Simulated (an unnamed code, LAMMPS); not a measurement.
# Charge trapping in a frame of Mg2+ TFSI- in gamma-butyrolactone from 290 K (110 atoms): runs compared

Does an extra electron or hole in a frame of Mg2+ TFSI- in gamma-butyrolactone from 290 K (110 atoms) stay spread out, or do the atoms trap it?

Computed with the unnamed code: Kohn-Sham DFT, PBE+D4, PAW (set soft_2), plane waves.

## (1) The cell as built

The cell holds 110 atoms: 4 N, 8 S, 24 O, 24 C, 24 F, 24 H and 2 Mg. Its edges and angles: a = 11.291 Å, b = 11.291 Å, c = 11.291 Å, α = 90.0°, β = 90.0°, γ = 90.0°. 4 gamma-butyrolactone, 2 Mg2+, 4 TFSI- placed at random, at 1.75 g/cm³; overlaps pushed apart, then 10 ps at 550 K with divalent ions of Li, Roberts, Chakravorty and Merz (J. Chem. Theory Comput. 9, 2733 (2013)); MMFF94 bonds, angles, torsions, charges and radii (Halgren, J. Comput. Chem. 17, 490 (1996)) in harmonic and 12-6 forms; charges of ions scaled by 0.8. Snapshot after 30 ps at 290 K and fixed volume.

What the set-up can't give: The network of contacts between molecules at the start is that of the classical potential that made the cell, and needn't be the one that DFT or experiment would give. Only the Γ point is sampled, in a cell whose shortest periodic width is 11 Å. The liquid is relaxed first, so the results are those of a frozen frame at zero temperature.

## (2) The reference run

The reference is a single point at the end of the relaxation.

The charged cells start from the geometry of this run, on a uniform background, with spin and a narrow Fermi–Dirac smearing.

Its input, with most atom lines left out:

```yaml
crystal:
  lattice:
    - [11.29094, 0.0, 0.0]
    - [0.0, 11.29094, 0.0]
    - [0.0, 0.0, 11.29094]
  atoms:
    - { symbol: "N", position: [0.96793, 0.52809, 0.22913] }
    - { symbol: S, position: [0.94205, 0.65836, 0.27715] }
    - { symbol: O, position: [0.03978, 0.70498, 0.35031] }
    - { symbol: O, position: [0.82301, 0.68055, 0.31849] }
    - { symbol: C, position: [0.95619, 0.73993, 0.13318] }
    - { symbol: F, position: [0.886, 0.69162, 0.051] }
    - { symbol: F, position: [0.06764, 0.74224, 0.09438] }
    [... atom lines 8 to 110 left out ...]
kpoints:
  mp_grid: { grid: [1, 1, 1] }
hamiltonian:
  xc: pbe
  dispersion: d4
scf:
  occupations: { method: fixed }
output:
  forces: true
  stress: true
  populations: true
  dos:
    method: { smearing: { sigma: 0.08 } }
    de: 0.1
    projected: { site_lists: { C: [C], F: [F], H: [H], Mg: [Mg], "N": ["N"] } }
  eigenvalues: true
  write_density: true
  write_potential: true
  volumetric_format: npy
  elf: true
```

| Quantity | Value |
| --- | --- |
| free energy per atom | -472.7766 eV/atom |
| r.m.s. force component | 0.01051 eV/Å |
| pressure | -0.1288 GPa |

Filled and empty levels are parted by 4.52 eV (at Γ alone); a semilocal functional tends to put such gaps too low. In a disordered cell it changes from sample to sample and from frame to frame.

## (3) The runs

Each row is one run, on 4 threads of Arm Neoverse V2, shared host. The free energy is the program's total, comparable only between runs with the same functional, potentials and atoms; between charge states it hangs on the program's zero of potential.

```
                                              run  atoms    outcome  ionic steps, all passes  free energy (eV)     time  host memory (GiB)
                        Single point at the start    110  converged                        -        -51998.391     12 s                1.7
                                       Relaxation    110  converged                       34        -52005.427  5.3 min                1.7
             Single point at the relaxed geometry    110  converged                        -        -52005.427     19 s                1.9
                    An extra electron, atoms held    110  converged                        -        -52000.439     84 s                3.1
                 An extra electron, atoms relaxed    110  converged                        9        -52000.638    5 min                3.0
An extra electron, levels at the relaxed geometry    110  converged                        -        -52000.638     67 s                3.1
          Neutral at the geometry of the electron    110  converged                        -        -52005.205     18 s                1.9
                        An extra hole, atoms held    110  converged                        -        -52005.054     70 s                3.1
                     An extra hole, atoms relaxed    110  converged                       13        -52005.295  6.3 min                3.0
    An extra hole, levels at the relaxed geometry    110  converged                        -        -52005.295     63 s                3.1
              Neutral at the geometry of the hole    110  converged                        -        -52005.041     18 s                1.9
```

In some runs the program notes that the exchange-correlation potential is rough where the density is thin.

The surroundings of C62, which holds the most spin of the extra electron after relaxation, nearest first, numbered as they follow in the input and with coordinates relative to it.

```
atom      x      y      z  distance (Å)  Löwdin charge (e)
 C62   0.00   0.00   0.00          0.00               0.51
 O61   0.77   0.83  -0.52          1.25              -0.55
 O66   0.49  -0.91   0.91          1.37              -0.29
 C63  -1.43  -0.28  -0.34          1.50              -0.33
 H67  -1.49  -0.68  -1.37          2.13               0.19
 H68  -2.02   0.64  -0.32          2.15               0.22
 C65  -0.51  -1.94   1.11          2.30              -0.06
 C64  -1.85  -1.30   0.73          2.37              -0.29
```

A closer look about N16, which holds the most spin of the extra hole after relaxation: 10 atoms, nearest first, numbered in the order of the input, with positions taken from that point.

```
atom      x      y      z  distance (Å)  Löwdin charge (e)  moment (μB)
 N16   0.00   0.00   0.00          0.00              -0.71         0.24
 S17  -1.23  -1.05   0.01          1.62               2.14         0.00
 S24  -0.23   1.51   0.57          1.63               2.16         0.00
 O25   0.33   1.60   1.91          2.51              -0.63         0.08
 O18  -1.98  -0.94  -1.21          2.51              -0.61         0.10
 O19  -1.95  -1.08   1.29          2.57              -0.76         0.03
 O26  -1.54   2.05   0.29          2.58              -0.66         0.05
 C27   0.97   2.43  -0.56          2.67               0.70         0.00
 C20  -0.26  -2.70  -0.05          2.71               0.73         0.00
 F21   0.80  -2.57  -0.85          2.82              -0.18         0.00
```

## (4) Energies and spread of the extra charge

Energies are differences within one cell and functional; the shift is the gain plus the neutral cell's energy at the new geometry, that is how much cheaper the vertical process becomes there. The spread is the participation number of the site moments (1/Σw², over the spin inside atomic spheres), with the atom that holds the largest share and the spin that the spheres hold in all.

```
 carrier  charged less neutral, atoms held (eV)  gain on relaxing (eV)  neutral cell at that geometry, less the reference (eV)  shift of the vertical energy (eV)       spread, atoms held          spread, relaxed
electron                                  4.988                  0.200                                                   0.222                              0.421  12; C62 14 % of 0.40 μB  11; C62 18 % of 0.41 μB
    hole                                  0.373                  0.241                                                   0.386                              0.627  13; N16 18 % of 0.64 μB   6; N16 35 % of 0.69 μB
```

## (5) Findings

The extra electron gains 0.20 eV as the atoms relax, and its spin goes from about 12 to 11 atoms. The electron is shared among 2 partly filled levels, as near-degenerate levels under the smearing give, and as self-interaction favours. With the atoms held, the spheres hold only 0.40 of the 1.00 μB, so the spread is read from a small part of the spin. The extra hole gains 0.24 eV as the atoms relax, and its spin goes from about 13 to 6 atoms: a partial localisation as the atoms move, with the largest share on N16. The N16–O18 distance goes from 2.59 to 2.51 Å. The hole is shared among 2 partly filled levels, as near-degenerate levels under the smearing give, and as self-interaction favours. Adding the two vertical energies gives 5.36 eV, against a gap of 4.52 eV in the neutral cell. The zero of the potential cancels in this sum; the excess isn't taken apart here: charging of a small cell, filling of bands on a coarse mesh and the attraction to the background can all enter.

Caveats: Single energies of charged cells hang on the program's zero of potential. In the spin-polarised runs the search for a state of lower energy was switched off. No distortion was seeded, so a trapped state behind a barrier can't be found. Local and semilocal functionals favour spread-out charges, so trapping can be missed. The density was typed from a rule of thumb and may lie off the real one at this temperature. Charged cells carry a uniform background, with no correction for images.

The DFT runs together took 22 min of wall time.

[Logs are printed without paths, hosts, clocks, repeated set-up lines and the standing remarks that a program may print on its own settings, such as how far it seeks lower states.]

[Hosts, paths, dates, database ids (printed as entryN), source tags and the programs' standing remarks are cut or masked in the printed files.]

[The MMFF94 radii named for the starting cell were scaled by 0.96; in molecules described by MMFF94, hydrogen bound to N, O or S took a small fixed 12-6 site in their place.]
